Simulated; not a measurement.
**EuAl4: parallel and opposed starts**

A self-consistent run ends on one state, which hangs on the start. Several orders of EuAl4 are therefore started and their energies compared.

Method: PBE with U = 6 eV on Eu f; plane-wave spin-polarised DFT, collinear, PAW, self-consistent single point; PAW set soft_1.

**What experiment says.**

“Charge density wave behavior and order-disorder in the antiferromagnetic metallic series Eu(Ga1-xAlx)4” (2018, arxiv:1804.02076) reports for EuAl4, tetragonal BaAl4-type, by magnetisation isotherms up to 7 T (self-flux grown single crystal, 1.8 K): moment (saturation moment per Eu2+) 7 μB [field-saturated moment, rounded value stated collectively for all compounds except x = 0 …].

Report form: the programs' logs are mostly left out.

In doubt: couplings from runs with rigid moments are approximate, which bears on exchange couplings and what follows from them.

### 1. Set-up

It takes space group I4/mmm (No. 139, tetragonal). Conventional cell: a = 4.336 Å, b = 4.336 Å, c = 11.192 Å, α = 90.00°, β = 90.00°, γ = 90.00°. Eu has 16 Al at 3.32 to 3.54 Å nearest. Nearest to Al lie 8 Al at 2.65 to 3.07 Å and 4 Eu at 3.54 Å. Al has 5 Al at 2.56 to 2.65 Å and 4 Eu at 3.32 Å nearest. Farther neighbours are not listed.

Structure file:

```cif
data_structure
_symmetry_space_group_name_H-M 'P 1'
_symmetry_Int_Tables_number 1
_cell_length_a 6.3808
_cell_length_b 6.3808
_cell_length_c 6.3808
_cell_angle_alpha 140.276
_cell_angle_beta 140.276
_cell_angle_gamma 57.435
_cell_volume 105.20
loop_
_atom_site_label
_atom_site_type_symbol
_atom_site_fract_x
_atom_site_fract_y
_atom_site_fract_z
_atom_site_occupancy
Eu1 Eu 0.00000 0.00000 0.00000 1
Al2 Al 0.75000 0.25000 0.50000 1
Al3 Al 0.25000 0.75000 0.50000 1
Al4 Al 0.61422 0.61422 0.00000 1
Al5 Al 0.38578 0.38578 0.00000 1
```

### 2. Run 1 (ferro +)

The first start has every moment pointing the same way.

Input file input.yaml:

```yaml
crystal:
  lattice:
    - [-2.16793605, 2.16793605, 5.59596076]
    - [2.16793605, -2.16793605, 5.59596076]
    - [2.16793605, 2.16793605, -5.59596076]
  atoms:
    - { symbol: Eu, position: [0.0, 0.0, 0.0], spin: 7.0 }
    - { symbol: Al, position: [0.75, 0.25, 0.5] }
    - { symbol: Al, position: [0.25, 0.75, 0.5] }
    - { symbol: Al, position: [0.61421814, 0.61421814, 0.0] }
    - { symbol: Al, position: [0.38578186, 0.38578186, 0.0] }
magnetization:
  spin_polarized: true
kpoints:
  mp_grid: { grid: [10, 10, 10] }
hamiltonian:
  xc: pbe
  hubbard:
    sites: [{ species: Eu, l: f, u_eff: 6.0 }]
    projectors: ortho-atomic
  pseudopotentials: { kind: paw, paw: { folder: soft_1 } }
scf:
  occupations: { method: fermi_dirac, width: 0.05 }
  lower_state_search: "off"
checkpoint:
  write: ground.run
  compress: false
  write_wavefunctions: false
  write_every: 100000
```

Run with:

```bash
$ dft run input.yaml --threads 4 --pin off --max-ram 8192MiB --backend cpu --events-out ev --progress --plain --runs-dir out
```

Run time: 18 s. Hardware: 4 threads of Arm Neoverse V1, shared host; peak memory 0.73 GiB.

Site moment by atom:

```tsv
atom	site moment (μB)
Eu1	6.93
Al2	-0.02
Al3	-0.02
Al4	-0.01
Al5	-0.01
```

The run ends ferromagnetic, with moments up to 6.93 μB.

### 3. Start 2: antiferro q=(1/2,1/2,1/2) +−

Wavevectors q are in fractions of the reciprocal vectors of the first cell as typed.

Opposed moments come next; the k mesh has the same density, so that energies compare.

This order needs a doubled cell of 10 atoms.

input.yaml, the sections that differ from step 2:

```yaml
crystal:
  lattice:
    - [-4.3358721, 4.3358721, 11.19192152]
    - [0.0, 0.0, 11.19192152]
    - [0.0, 4.3358721, 0.0]
  atoms:
    - { symbol: Eu, position: [0.0, 0.0, 0.0], spin: 7.0 }
    - { symbol: Eu, position: [0.5, 0.0, 0.0], spin: -7.0 }
    - { symbol: Al, position: [0.0, 0.25, 0.5] }
    - { symbol: Al, position: [0.5, 0.25, 0.5] }
    - { symbol: Al, position: [0.5, 0.75, 0.5] }
    - { symbol: Al, position: [0.0, 0.75, 0.5] }
    - { symbol: Al, position: [0.0, 0.61421814, 0.0] }
    - { symbol: Al, position: [0.5, 0.61421814, 0.0] }
    - { symbol: Al, position: [0.0, 0.38578186, 0.0] }
    - { symbol: Al, position: [0.5, 0.38578186, 0.0] }
kpoints:
  mp_grid: { grid: [5, 10, 10] }
# magnetization, hamiltonian, scf, checkpoint: as in step 2
```

Wall time 23 s (4 threads); peak memory 1.4 GiB.

Site moment by atom:

```tsv
atom	site moment (μB)
Eu1	6.94
Eu2	-6.94
Al3	0.00
Al4	0.00
Al5	0.00
Al6	0.00
Al7	0.00
Al8	0.00
Al9	0.00
Al10	0.00
```

The run ends antiferromagnetic, with moments up to 6.94 μB, 0.0614 meV an atom below the first run in free energy.

### 4. Run 3 (antiferro q=(0,0,1/2) +−)

A self-consistent run from these starting moments shows which magnetic state they lead to.

This order needs a doubled cell of 10 atoms.

This run holds the same structure in another cell (a 12.762 → 6.381 Å, b 11.192 → 6.381 Å, c 4.336 → 12.762 Å, α 90.0 → 140.3°, β 70.1 → 140.3°, γ 28.7 → 57.4°).

input.yaml, the sections that differ from step 3:

```yaml
crystal:
  lattice:
    - [-2.16793605, 2.16793605, 5.59596076]
    - [2.16793605, -2.16793605, 5.59596076]
    - [4.3358721, 4.3358721, -11.19192152]
  atoms:
    - { symbol: Eu, position: [0.0, 0.0, 0.0], spin: 7.0 }
    - { symbol: Eu, position: [0.0, 0.0, 0.5], spin: -7.0 }
    - { symbol: Al, position: [0.75, 0.25, 0.25] }
    - { symbol: Al, position: [0.75, 0.25, 0.75] }
    - { symbol: Al, position: [0.25, 0.75, 0.25] }
    - { symbol: Al, position: [0.25, 0.75, 0.75] }
    - { symbol: Al, position: [0.61421814, 0.61421814, 0.0] }
    - { symbol: Al, position: [0.61421814, 0.61421814, 0.5] }
    - { symbol: Al, position: [0.38578186, 0.38578186, 0.0] }
    - { symbol: Al, position: [0.38578186, 0.38578186, 0.5] }
kpoints:
  mp_grid: { grid: [10, 10, 5] }
# magnetization, hamiltonian, scf, checkpoint: as in step 3
```

Run time: 28 s. Hardware: 4 threads; peak memory 1.8 GiB.

Site moment by atom:

```tsv
atom	site moment (μB)
Eu1	6.93
Eu2	-6.93
Al3	0.00
Al4	0.00
Al5	0.00
Al6	0.00
Al7	0.00
Al8	0.00
Al9	0.00
Al10	0.00
```

The run ends antiferromagnetic, with moments up to 6.93 μB, 0.289 meV an atom above the first run in free energy.

### 5. Order 4, typed as antiferro q=(0,1/2,0) +−

The density is converged from the given moments; the state reached depends on that start.

This order needs a doubled cell of 10 atoms.

This run holds the same structure in another cell (b 6.381 → 12.762 Å, c 12.762 → 6.381 Å).

input.yaml, the sections that differ from step 4:

```yaml
crystal:
  lattice:
    - [-2.16793605, 2.16793605, 5.59596076]
    - [4.3358721, -4.3358721, 11.19192152]
    - [2.16793605, 2.16793605, -5.59596076]
  atoms:
    - { symbol: Eu, position: [0.0, 0.0, 0.0], spin: 7.0 }
    - { symbol: Eu, position: [0.0, 0.5, 0.0], spin: -7.0 }
    - { symbol: Al, position: [0.75, 0.125, 0.5] }
    - { symbol: Al, position: [0.75, 0.625, 0.5] }
    - { symbol: Al, position: [0.25, 0.375, 0.5] }
    - { symbol: Al, position: [0.25, 0.875, 0.5] }
    - { symbol: Al, position: [0.61421814, 0.30710907, 0.0] }
    - { symbol: Al, position: [0.61421814, 0.80710907, 0.0] }
    - { symbol: Al, position: [0.38578186, 0.19289093, 0.0] }
    - { symbol: Al, position: [0.38578186, 0.69289093, 0.0] }
kpoints:
  mp_grid: { grid: [10, 5, 10] }
# magnetization, hamiltonian, scf, checkpoint: as in step 4
```

The job ended after 35 s (4 threads; peak memory 2.3 GiB).

The run ends antiferromagnetic, with moments up to 6.93 μB, 0.719 meV an atom above the first run in free energy.

### 6. Energies of the orders

Lowest of the starts tried; no proof of the ground state. Ranking, by row:

```tsv
typed order	final state	order kept	energy over the lowest (meV an atom)	energy (meV a magnetic atom)	largest moment (μB)	net moment (μB a cell)	atoms
antiferro q=(1/2,1/2,1/2) +-	antiferromagnetic	yes	0	0	6.935	0	10
ferro +	ferromagnetic	yes	0.061	0.307	6.932	7.053	5
antiferro q=(0,0,1/2) +-	antiferromagnetic	yes	0.35	1.751	6.933	0	10
antiferro q=(0,1/2,0) +-	antiferromagnetic	yes	0.781	3.904	6.929	0	10
```

### 7. Against a Heisenberg model

Couplings from a run on the lowest state (rigid moments), for some of the shells:

```tsv
pair	distance (Å)	mean J (meV)	range within the shell (meV)
Eu–Eu	4.34	0.277	0
Eu–Eu	6.13	0.231	0
Eu–Eu	6.38	0.0772	0
Eu–Eu	8.67	-0.0160	0
Eu–Eu	8.85	0.0151	0
Eu–Eu	9.70	-0.00631	0
```

With E = −Σ J e·e over ordered pairs, summed pair by pair out to 10.77 Å, the orders cost (meV a magnetic atom):

```tsv
typed order	self-consistent	from the couplings
antiferro q=(1/2,1/2,1/2) +-	0.0	0.0
ferro +	0.3	0.2
antiferro q=(0,0,1/2) +-	1.8	2.2
antiferro q=(0,1/2,0) +-	3.9	3.0
```

### 8. Results

| Property | Result |
| --- | --- |
| lowest state found | antiferromagnetic (typed antiferro q=(1/2,1/2,1/2) +−) |
| largest site moment in that state | 6.94 μB |
| net moment a cell in that state | 0 μB |
| next state | ferromagnetic, 0.307 meV a magnetic atom higher |

What this shows: Of the runs that finished, the antiferromagnetic state from the start «antiferro q=(1/2,1/2,1/2) +−» lies lowest, with moments up to 6.94 μB, 0.31 meV a magnetic atom below the next, a ferromagnetic state. The two lowest states lie so close that the mesh, the functional or spin–orbit coupling could swap them. The moments on Eu change by no more than 1 % between the orders, so they keep their size. The couplings rank the orders as the self-consistent runs do; the largest miss is 0.901 meV, on an order at 3.90 meV. The smearing matters: by the energies extrapolated to zero width, «ferro +» would come first. These are free energies at a smearing of 0.05 eV.

What this leaves open: Only free energies at a smearing of 0.05 eV are compared; with states at the Fermi level the differences shift at zero width. Only the starts of this study were tried, which is no proof of the ground state: further patterns and wavevectors are not in the ranking. Computed site moments are spin alone, and a bulk measurement is set against the net moment of the parallel state; measured ones hold the orbital part as well. The cell is a computed entry of a database, at its computed volume; whether it is the phase that this substance takes at low temperature was not checked, so the results belong to this structure alone. The program's own search for lower states was off in the run that this rests on. The 4f shell is half filled, so it carries no orbital moment to first order.

Calculation against experiment:

```
                                     quantity  measured  PBE with U = 6 eV on Eu f
moment (net of the parallel state, a Eu) (μB)         7              7.05 (+0.8 %)
```

Measured values from arxiv:1804.02076 (2018).

Verdict: The moment is off by +0.8 %. No cell relaxation is part of this session.

[Logs and program files are shortened in this print: banners, set-up blocks, solver, clock and traceback lines can be left out without a mark of their own.]

[Logs are printed without paths, hosts, clocks, repeated set-up lines and the standing remarks that a program may print on its own settings, such as how far it seeks lower states.]

[Hosts, paths, dates, database ids (printed as entryN), source tags and the programs' standing remarks are cut or masked in the printed files.]

[Where a cell is said to come from a database of computed structures, the database is the Materials Project.]
